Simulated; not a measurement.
# Collinear magnetic orders of MnO in P6_3mc, not its usual structure

Aim: find out whether MnO in P6_3mc, not its usual structure carries moments, and which collinear order costs least.

Program: an electronic-structure code. Level of theory: PBEsol with U = 4 eV on Mn d; plane-wave spin-polarised DFT, collinear, PAW, self-consistent single point; PAW set soft_1. Results are calculated unless marked as measured.

Report form: the programs' logs are mostly left out.

In doubt: warnings of the run leave room for a lower electronic state (step 2), so energies may not be the lowest and differences between runs may mislead.

## 1. Set-up

The structure is hexagonal, space group P6_3mc (No. 186). The conventional cell has a = 3.372 Å, b = 3.372 Å, c = 5.386 Å, α = 90.00°, β = 90.00°, γ = 120.00°. Nearest to Mn lie 4 O at 1.96 to 2.08 Å. Nearest to O lie 4 Mn at 1.96 to 2.08 Å. Farther neighbours and most contacts between anions are not listed.

## 2. Start 1: ferro ++

The first start has every moment pointing the same way.

The input, input.yaml:

```yaml
crystal:
  lattice:
    - [3.3717, 0.0, 0.0]
    - [-1.68585, 2.9199778539, 0.0]
    - [0.0, 0.0, 5.3855]
  atoms:
    - { symbol: Mn, position: [0.3333333333, 0.6666666667, 0.01096], spin: 4.5 }
    - { symbol: Mn, position: [0.6666666667, 0.3333333333, 0.51096], spin: 4.5 }
    - { symbol: O, position: [0.3333333333, 0.6666666667, 0.37547] }
    - { symbol: O, position: [0.6666666667, 0.3333333333, 0.87547] }
magnetization:
  spin_polarized: true
kpoints:
  mp_grid: { grid: [10, 10, 6] }
hamiltonian:
  xc: pbesol
  hubbard:
    sites: [{ species: Mn, l: d, u_eff: 4.0 }]
    projectors: ortho-atomic
  pseudopotentials: { kind: paw, paw: { folder: soft_1 }, xc_functional: pbe }
scf:
  occupations: { method: fermi_dirac, width: 0.05 }
checkpoint:
  write: ground.run
  compress: false
  write_wavefunctions: false
  write_every: 100000
```

Command:

```bash
$ dft run input.yaml --threads 4 --pin off --max-ram 8192MiB --backend cpu --events-out ev --progress --plain --runs-dir out
```

Run time: 4.6 s. Hardware: 4 threads of Arm Neoverse V2, shared host; peak memory 0.48 GiB; 17 s of CPU time.

Site moment by atom:

| atom | site moment (μB) |
| --- | --- |
| Mn1 | 3.94 |
| Mn2 | 3.94 |
| O3 | 0.12 |
| O4 | 0.12 |

The run ends ferromagnetic, with moments up to 3.94 μB.

## 3. Start 2: antiferro +−

Now an order with opposed moments, at the same cutoff and smearing.

The shells start from the occupation matrices of the lowest run so far, in the hope that the orders share one orbital state.

The input, input.yaml:

```yaml
crystal:
  lattice:
    - [3.3717, 0.0, 0.0]
    - [-1.68585, 2.9199778539, 0.0]
    - [0.0, 0.0, 5.3855]
  atoms:
    - { symbol: Mn, position: [0.3333333333, 0.6666666667, 0.01096], spin: 4.5 }
    - { symbol: Mn, position: [0.6666666667, 0.3333333333, 0.51096], spin: -4.5 }
    - { symbol: O, position: [0.3333333333, 0.6666666667, 0.37547] }
    - { symbol: O, position: [0.6666666667, 0.3333333333, 0.87547] }
magnetization:
  spin_polarized: true
kpoints:
  mp_grid: { grid: [10, 10, 6] }
hamiltonian:
  xc: pbesol
  hubbard:
    occupation_matrices:
      a0_more:
        matrix:
          - [0.9849, 0.0, 0.0, 0.0, 0.0]
          - [0.0, 0.9952, 0.0, 0.0, 0.0038]
          - [0.0, 0.0, 0.9952, 0.0038, 0.0]
          - [0.0, 0.0, 0.0038, 0.9929, 0.0]
          - [0.0, 0.0038, 0.0, 0.0, 0.9929]
      a0_less:
        matrix:
          - [0.081, 0.0, 0.0, 0.0, 0.0]
          - [0.0, 0.0499, 0.0, 0.0, -0.0177]
          - [0.0, 0.0, 0.0499, -0.0177, 0.0]
          - [0.0, 0.0, -0.0177, 0.054, 0.0]
          - [0.0, -0.0177, 0.0, 0.0, 0.054]
      a1_more:
        matrix:
          - [0.9849, 0.0, 0.0, 0.0, 0.0]
          - [0.0, 0.9952, 0.0, 0.0, -0.0038]
          - [0.0, 0.0, 0.9952, -0.0038, 0.0]
          - [0.0, 0.0, -0.0038, 0.9929, 0.0]
          - [0.0, -0.0038, 0.0, 0.0, 0.9929]
      a1_less:
        matrix:
          - [0.081, 0.0, 0.0, 0.0, 0.0]
          - [0.0, 0.0499, 0.0, 0.0, 0.0177]
          - [0.0, 0.0, 0.0499, 0.0177, 0.0]
          - [0.0, 0.0, 0.0177, 0.054, 0.0]
          - [0.0, 0.0177, 0.0, 0.0, 0.054]
    sites:
      - { site: 0, l: d, u_eff: 4.0, starting_ns: [{ spin: up, occupation_matrix: a0_more }, { spin: down, occupation_matrix: a0_less }] }
      - { site: 1, l: d, u_eff: 4.0, starting_ns: [{ spin: up, occupation_matrix: a1_less }, { spin: down, occupation_matrix: a1_more }] }
    projectors: ortho-atomic
  pseudopotentials: { kind: paw, paw: { folder: soft_1 }, xc_functional: pbe }
scf:
  occupations: { method: fermi_dirac, width: 0.05 }
  lower_state_search: "off"
checkpoint:
  write: ground.run
  compress: false
  write_wavefunctions: false
  write_every: 100000
```

Wall time 5.8 s (4 threads); peak memory 0.53 GiB.

Site moment by atom:

| atom | site moment (μB) |
| --- | --- |
| Mn1 | 3.90 |
| Mn2 | -3.90 |
| O3 | -0.05 |
| O4 | 0.05 |

The run ends antiferromagnetic, with moments up to 3.90 μB, 56.7 meV an atom below the first run in free energy.

## 4. Order 3, typed as antiferro q=(0,1/2,0) +−−+

Wavevectors q are in fractions of the reciprocal vectors of the first cell as typed.

The shells start from the occupation matrices of the lowest run so far, in the hope that the orders share one orbital state.

This order needs a doubled cell of 8 atoms.

The input, input.yaml:

```yaml
crystal:
  lattice:
    - [3.3717, 0.0, 0.0]
    - [-3.3717, 5.8399557078, 0.0]
    - [0.0, 0.0, 5.3855]
  atoms:
    - { symbol: Mn, position: [0.3333333333, 0.3333333334, 0.01096], spin: 4.5 }
    - { symbol: Mn, position: [0.3333333333, 0.8333333333, 0.01096], spin: -4.5 }
    - { symbol: Mn, position: [0.6666666667, 0.1666666666, 0.51096], spin: -4.5 }
    - { symbol: Mn, position: [0.6666666667, 0.6666666666, 0.51096], spin: 4.5 }
    - { symbol: O, position: [0.3333333333, 0.3333333334, 0.37547] }
    - { symbol: O, position: [0.3333333333, 0.8333333333, 0.37547] }
    - { symbol: O, position: [0.6666666667, 0.1666666666, 0.87547] }
    - { symbol: O, position: [0.6666666667, 0.6666666666, 0.87547] }
magnetization:
  spin_polarized: true
kpoints:
  mp_grid: { grid: [10, 5, 6] }
hamiltonian:
  xc: pbesol
  hubbard:
    occupation_matrices:
      a0_more:
        matrix:
          - [0.9802, 0.0, 0.0, 0.0, 0.0]
          - [0.0, 0.9937, 0.0, 0.0, 0.0039]
          - [0.0, 0.0, 0.9937, 0.0039, 0.0]
          - [0.0, 0.0, 0.0039, 0.9925, 0.0]
          - [0.0, 0.0039, 0.0, 0.0, 0.9925]
      a0_less:
        matrix:
          - [0.0942, 0.0, 0.0, 0.0, 0.0]
          - [0.0, 0.0582, 0.0, 0.0, -0.0175]
          - [0.0, 0.0, 0.0582, -0.0175, 0.0]
          - [0.0, 0.0, -0.0175, 0.0584, 0.0]
          - [0.0, -0.0175, 0.0, 0.0, 0.0584]
      a1_more:
        matrix:
          - [0.9802, 0.0, 0.0, 0.0, 0.0]
          - [0.0, 0.9937, 0.0, 0.0, -0.0039]
          - [0.0, 0.0, 0.9937, -0.0039, 0.0]
          - [0.0, 0.0, -0.0039, 0.9925, 0.0]
          - [0.0, -0.0039, 0.0, 0.0, 0.9925]
      a1_less:
        matrix:
          - [0.0942, 0.0, 0.0, 0.0, 0.0]
          - [0.0, 0.0582, 0.0, 0.0, 0.0175]
          - [0.0, 0.0, 0.0582, 0.0175, 0.0]
          - [0.0, 0.0, 0.0175, 0.0584, 0.0]
          - [0.0, 0.0175, 0.0, 0.0, 0.0584]
    sites:
      - { site: 0, l: d, u_eff: 4.0, starting_ns: [{ spin: up, occupation_matrix: a0_more }, { spin: down, occupation_matrix: a0_less }] }
      - { site: 1, l: d, u_eff: 4.0, starting_ns: [{ spin: up, occupation_matrix: a0_less }, { spin: down, occupation_matrix: a0_more }] }
      - { site: 2, l: d, u_eff: 4.0, starting_ns: [{ spin: up, occupation_matrix: a1_less }, { spin: down, occupation_matrix: a1_more }] }
      - { site: 3, l: d, u_eff: 4.0, starting_ns: [{ spin: up, occupation_matrix: a1_more }, { spin: down, occupation_matrix: a1_less }] }
    projectors: ortho-atomic
  pseudopotentials: { kind: paw, paw: { folder: soft_1 }, xc_functional: pbe }
scf:
  occupations: { method: fermi_dirac, width: 0.05 }
  lower_state_search: "off"
checkpoint:
  write: ground.run
  compress: false
  write_wavefunctions: false
  write_every: 100000
```

The job ended after 27 s (4 threads; peak memory 1 GiB).

Site moment by atom:

| atom | site moment (μB) |
| --- | --- |
| Mn1 | 3.89 |
| Mn2 | -3.89 |
| Mn3 | -3.89 |
| Mn4 | 3.89 |
| O5 | 0.01 |
| O6 | -0.01 |
| O7 | -0.01 |
| O8 | 0.01 |

The run ends antiferromagnetic, with moments up to 3.89 μB, 73.0 meV an atom below the first run in free energy.

## 5. Order 4, typed as antiferro q=(0,1/2,0) +−+−

The density is converged from the given moments; the state reached depends on that start.

To compare like with like, the orbital state of the lowest run so far is carried over.

The cell is doubled to 8 atoms to hold this order.

The input, input.yaml:

```yaml
crystal:
  lattice:
    - [3.3717, 0.0, 0.0]
    - [-3.3717, 5.8399557078, 0.0]
    - [0.0, 0.0, 5.3855]
  atoms:
    - { symbol: Mn, position: [0.3333333333, 0.3333333334, 0.01096], spin: 4.5 }
    - { symbol: Mn, position: [0.3333333333, 0.8333333333, 0.01096], spin: -4.5 }
    - { symbol: Mn, position: [0.6666666667, 0.1666666666, 0.51096], spin: 4.5 }
    - { symbol: Mn, position: [0.6666666667, 0.6666666666, 0.51096], spin: -4.5 }
    - { symbol: O, position: [0.3333333333, 0.3333333334, 0.37547] }
    - { symbol: O, position: [0.3333333333, 0.8333333333, 0.37547] }
    - { symbol: O, position: [0.6666666667, 0.1666666666, 0.87547] }
    - { symbol: O, position: [0.6666666667, 0.6666666666, 0.87547] }
magnetization:
  spin_polarized: true
kpoints:
  mp_grid: { grid: [10, 5, 6] }
hamiltonian:
  xc: pbesol
  hubbard:
    occupation_matrices:
      a0_more:
        matrix:
          - [0.9817, 0.0, 0.0007, -0.0001, 0.0]
          - [0.0, 0.9934, 0.0, 0.0, 0.0043]
          - [0.0007, 0.0, 0.9933, 0.0057, 0.0]
          - [-0.0001, 0.0, 0.0057, 0.9898, 0.0]
          - [0.0, 0.0043, 0.0, 0.0, 0.9909]
      a0_less:
        matrix:
          - [0.0913, 0.0, -0.0012, -0.003, 0.0]
          - [0.0, 0.0601, 0.0, 0.0, -0.0172]
          - [-0.0012, 0.0, 0.0578, -0.0212, 0.0]
          - [-0.003, 0.0, -0.0212, 0.0645, 0.0]
          - [0.0, -0.0172, 0.0, 0.0, 0.063]
      a1_more:
        matrix:
          - [0.9817, 0.0, -0.0007, -0.0001, 0.0]
          - [0.0, 0.9934, 0.0, 0.0, -0.0043]
          - [-0.0007, 0.0, 0.9933, -0.0057, 0.0]
          - [-0.0001, 0.0, -0.0057, 0.9898, 0.0]
          - [0.0, -0.0043, 0.0, 0.0, 0.9909]
      a1_less:
        matrix:
          - [0.0913, 0.0, 0.0012, -0.003, 0.0]
          - [0.0, 0.0601, 0.0, 0.0, 0.0172]
          - [0.0012, 0.0, 0.0578, 0.0212, 0.0]
          - [-0.003, 0.0, 0.0212, 0.0645, 0.0]
          - [0.0, 0.0172, 0.0, 0.0, 0.063]
    sites:
      - { site: 0, l: d, u_eff: 4.0, starting_ns: [{ spin: up, occupation_matrix: a0_more }, { spin: down, occupation_matrix: a0_less }] }
      - { site: 1, l: d, u_eff: 4.0, starting_ns: [{ spin: up, occupation_matrix: a0_less }, { spin: down, occupation_matrix: a0_more }] }
      - { site: 2, l: d, u_eff: 4.0, starting_ns: [{ spin: up, occupation_matrix: a1_more }, { spin: down, occupation_matrix: a1_less }] }
      - { site: 3, l: d, u_eff: 4.0, starting_ns: [{ spin: up, occupation_matrix: a1_less }, { spin: down, occupation_matrix: a1_more }] }
    projectors: ortho-atomic
  pseudopotentials: { kind: paw, paw: { folder: soft_1 }, xc_functional: pbe }
scf:
  occupations: { method: fermi_dirac, width: 0.05 }
  lower_state_search: "off"
checkpoint:
  write: ground.run
  compress: false
  write_wavefunctions: false
  write_every: 100000
```

The job ended after 27 s (4 threads; peak memory 1 GiB; 1.8 min of CPU time).

The run ends antiferromagnetic, with moments up to 3.90 μB, 53.7 meV an atom below the first run in free energy.

## 6. Start 5: antiferro q=(0,0,1/2) +−+−

To compare like with like, the orbital state of the lowest run so far is carried over.

The cell is doubled to 8 atoms to hold this order.

This run holds the same structure in another cell (b 6.743 → 3.372 Å, c 5.386 → 10.771 Å).

input.yaml, the sections that differ from step 5:

```yaml
crystal:
  lattice:
    - [3.3717, 0.0, 0.0]
    - [-1.68585, 2.9199778539, 0.0]
    - [0.0, 0.0, 10.771]
  atoms:
    - { symbol: Mn, position: [0.3333333333, 0.6666666667, 0.00548], spin: 4.5 }
    - { symbol: Mn, position: [0.3333333333, 0.6666666667, 0.50548], spin: -4.5 }
    - { symbol: Mn, position: [0.6666666667, 0.3333333333, 0.25548], spin: 4.5 }
    - { symbol: Mn, position: [0.6666666667, 0.3333333333, 0.75548], spin: -4.5 }
    - { symbol: O, position: [0.3333333333, 0.6666666667, 0.187735] }
    - { symbol: O, position: [0.3333333333, 0.6666666667, 0.687735] }
    - { symbol: O, position: [0.6666666667, 0.3333333333, 0.437735] }
    - { symbol: O, position: [0.6666666667, 0.3333333333, 0.937735] }
kpoints:
  mp_grid: { grid: [10, 10, 3] }
# magnetization, hamiltonian, scf, checkpoint: as in step 5
```

Wall time 17 s (4 threads); peak memory 1 GiB; 67 s of CPU time.

The run ends antiferromagnetic, with moments up to 3.92 μB, 28.1 meV an atom below the first run in free energy.

## 7. Start 6: antiferro +−

The same order again, its shells started from the orbital state of the lowest run.

The input, input.yaml:

```yaml
crystal:
  lattice:
    - [3.3717, 0.0, 0.0]
    - [-1.68585, 2.9199778539, 0.0]
    - [0.0, 0.0, 5.3855]
  atoms:
    - { symbol: Mn, position: [0.3333333333, 0.6666666667, 0.01096], spin: 4.5 }
    - { symbol: Mn, position: [0.6666666667, 0.3333333333, 0.51096], spin: -4.5 }
    - { symbol: O, position: [0.3333333333, 0.6666666667, 0.37547] }
    - { symbol: O, position: [0.6666666667, 0.3333333333, 0.87547] }
magnetization:
  spin_polarized: true
kpoints:
  mp_grid: { grid: [10, 10, 6] }
hamiltonian:
  xc: pbesol
  hubbard:
    occupation_matrices:
      a0_more:
        matrix:
          - [0.9817, 0.0, 0.0007, -0.0001, 0.0]
          - [0.0, 0.9934, 0.0, 0.0, 0.0043]
          - [0.0007, 0.0, 0.9933, 0.0057, 0.0]
          - [-0.0001, 0.0, 0.0057, 0.9898, 0.0]
          - [0.0, 0.0043, 0.0, 0.0, 0.9909]
      a0_less:
        matrix:
          - [0.0913, 0.0, -0.0012, -0.003, 0.0]
          - [0.0, 0.0601, 0.0, 0.0, -0.0172]
          - [-0.0012, 0.0, 0.0578, -0.0212, 0.0]
          - [-0.003, 0.0, -0.0212, 0.0645, 0.0]
          - [0.0, -0.0172, 0.0, 0.0, 0.063]
      a1_more:
        matrix:
          - [0.9817, 0.0, -0.0007, -0.0001, 0.0]
          - [0.0, 0.9934, 0.0, 0.0, -0.0043]
          - [-0.0007, 0.0, 0.9933, -0.0057, 0.0]
          - [-0.0001, 0.0, -0.0057, 0.9898, 0.0]
          - [0.0, -0.0043, 0.0, 0.0, 0.9909]
      a1_less:
        matrix:
          - [0.0913, 0.0, 0.0012, -0.003, 0.0]
          - [0.0, 0.0601, 0.0, 0.0, 0.0172]
          - [0.0012, 0.0, 0.0578, 0.0212, 0.0]
          - [-0.003, 0.0, 0.0212, 0.0645, 0.0]
          - [0.0, 0.0172, 0.0, 0.0, 0.063]
    sites:
      - { site: 0, l: d, u_eff: 4.0, starting_ns: [{ spin: up, occupation_matrix: a0_more }, { spin: down, occupation_matrix: a0_less }] }
      - { site: 1, l: d, u_eff: 4.0, starting_ns: [{ spin: up, occupation_matrix: a1_less }, { spin: down, occupation_matrix: a1_more }] }
    projectors: ortho-atomic
  pseudopotentials: { kind: paw, paw: { folder: soft_1 }, xc_functional: pbe }
scf:
  occupations: { method: fermi_dirac, width: 0.05 }
  lower_state_search: "off"
checkpoint:
  write: ground.run
  compress: false
  write_wavefunctions: false
  write_every: 100000
```

Run time: 14 s. Hardware: 4 threads; peak memory 0.81 GiB; 53 s of CPU time.

The run ends antiferromagnetic, with moments up to 3.90 μB, 56.7 meV an atom below the first run in free energy.

It ends on the same state as the earlier run of this order.

## 8. Order 7, typed as ferro ++

An open shell under U can end in several orbital states, so this order is run again from the occupation matrices of the lowest run so far.

Edit input.yaml of step 7 so:

```diff
@@ -7,3 +7,3 @@
     - { symbol: Mn, position: [0.3333333333, 0.6666666667, 0.01096], spin: 4.5 }
-    - { symbol: Mn, position: [0.6666666667, 0.3333333333, 0.51096], spin: -4.5 }
+    - { symbol: Mn, position: [0.6666666667, 0.3333333333, 0.51096], spin: 4.5 }
     - { symbol: O, position: [0.3333333333, 0.6666666667, 0.37547] }
@@ -48,3 +48,3 @@
       - { site: 0, l: d, u_eff: 4.0, starting_ns: [{ spin: up, occupation_matrix: a0_more }, { spin: down, occupation_matrix: a0_less }] }
-      - { site: 1, l: d, u_eff: 4.0, starting_ns: [{ spin: up, occupation_matrix: a1_less }, { spin: down, occupation_matrix: a1_more }] }
+      - { site: 1, l: d, u_eff: 4.0, starting_ns: [{ spin: up, occupation_matrix: a1_more }, { spin: down, occupation_matrix: a1_less }] }
     projectors: ortho-atomic
```

The job ended after 11 s (4 threads; peak memory 0.64 GiB; 40 s of CPU time).

The run ends ferromagnetic, with moments up to 3.94 μB.

It ends on the same state as the earlier run of this order.

## 9. Energies of the orders

Lowest of the starts tried; no proof of the ground state. Ranking, by row:

| typed order | final state | order kept | energy over the lowest (meV an atom) | energy (meV a magnetic atom) | largest moment (μB) | net moment (μB a cell) | atoms |
| --- | --- | --- | --- | --- | --- | --- | --- |
| antiferro q=(0,1/2,0) +--+ | antiferromagnetic | yes | 0 | 0 | 3.89 | 0 | 8 |
| antiferro +- | antiferromagnetic | yes | 16.33 | 32.66 | 3.9 | 0 | 4 |
| antiferro q=(0,1/2,0) +-+- | antiferromagnetic | yes | 19.33 | 38.65 | 3.904 | 0 | 8 |
| antiferro q=(0,0,1/2) +-+- | antiferromagnetic | yes | 44.85 | 89.7 | 3.921 | 0 | 8 |
| ferro ++ | ferromagnetic | yes | 73 | 146 | 3.944 | 10 | 4 |

## 10. Against a Heisenberg model

Couplings from a run on the lowest state (constrained moments), the nearest shells, then any above a tenth of the largest J:

| pair | distance (Å) | mean J (meV) | range within the shell (meV) |
| --- | --- | --- | --- |
| Mn–Mn | 3.32 | -9.33 | 0.66 |
| Mn–Mn | 3.37 | -8.51 | 0.071 |
| Mn–Mn | 4.73 | -0.0507 | 0 |
| Mn–Mn | 5.39 | -0.0439 | 0 |
| Mn–Mn | 5.81 | 0.0375 | 0.041 |
| Mn–Mn | 5.84 | 0.0515 | 0.012 |
| Mn–Mn | 6.35 | 0.0615 | 0.0095 |
| Mn–Mn | 6.74 | 0.0676 | 0 |

With E = −Σ J e·e over ordered pairs, summed pair by pair out to 8.31 Å, the orders cost (meV a magnetic atom):

| typed order | self-consistent | from the couplings |
| --- | --- | --- |
| antiferro q=(0,1/2,0) +--+ | 0.0 | 0.0 |
| antiferro +- | 32.7 | 30.9 |
| antiferro q=(0,1/2,0) +-+- | 38.7 | 40.4 |
| antiferro q=(0,0,1/2) +-+- | 89.7 | 88.0 |
| ferro ++ | 146.0 | 142.3 |

## 11. Summary of results

- lowest state found: antiferromagnetic (typed antiferro q=(0,1/2,0) +−−+)
- largest site moment in that state: 3.89 μB
- net moment a cell in that state: 0 μB
- next state: antiferromagnetic, 32.7 meV a magnetic atom higher

What this shows: Of the runs that finished, the antiferromagnetic state from the start «antiferro q=(0,1/2,0) +−−+» lies lowest, with moments up to 3.89 μB, 33 meV a magnetic atom below the next, another antiferromagnetic state. The moments on Mn change by no more than 2 % between the orders, so they keep their size. The couplings rank the orders as the self-consistent runs do; the largest miss is 3.65 meV, on an order at 146 meV.

To bear in mind: Only 5 distinct collinear end states were compared; further patterns, canted and longer-period orders are not in the ranking. The cell is a database entry; whether it is the phase that this substance takes at low temperature was not checked, so the results belong to this structure alone. The program's own search for lower states was off in the run that this rests on.

[Logs and program files are shortened in this print: banners, set-up blocks, solver, clock and traceback lines can be left out without a mark of their own.]

[Logs are printed without paths, hosts, clocks, repeated set-up lines and the standing remarks that a program may print on its own settings, such as how far it seeks lower states.]

[Hosts, paths, dates, database ids (printed as entryN), source tags and the programs' standing remarks are cut or masked in the printed files.]

[Where a cell is said to come from a database of computed structures, the database is the Materials Project.]
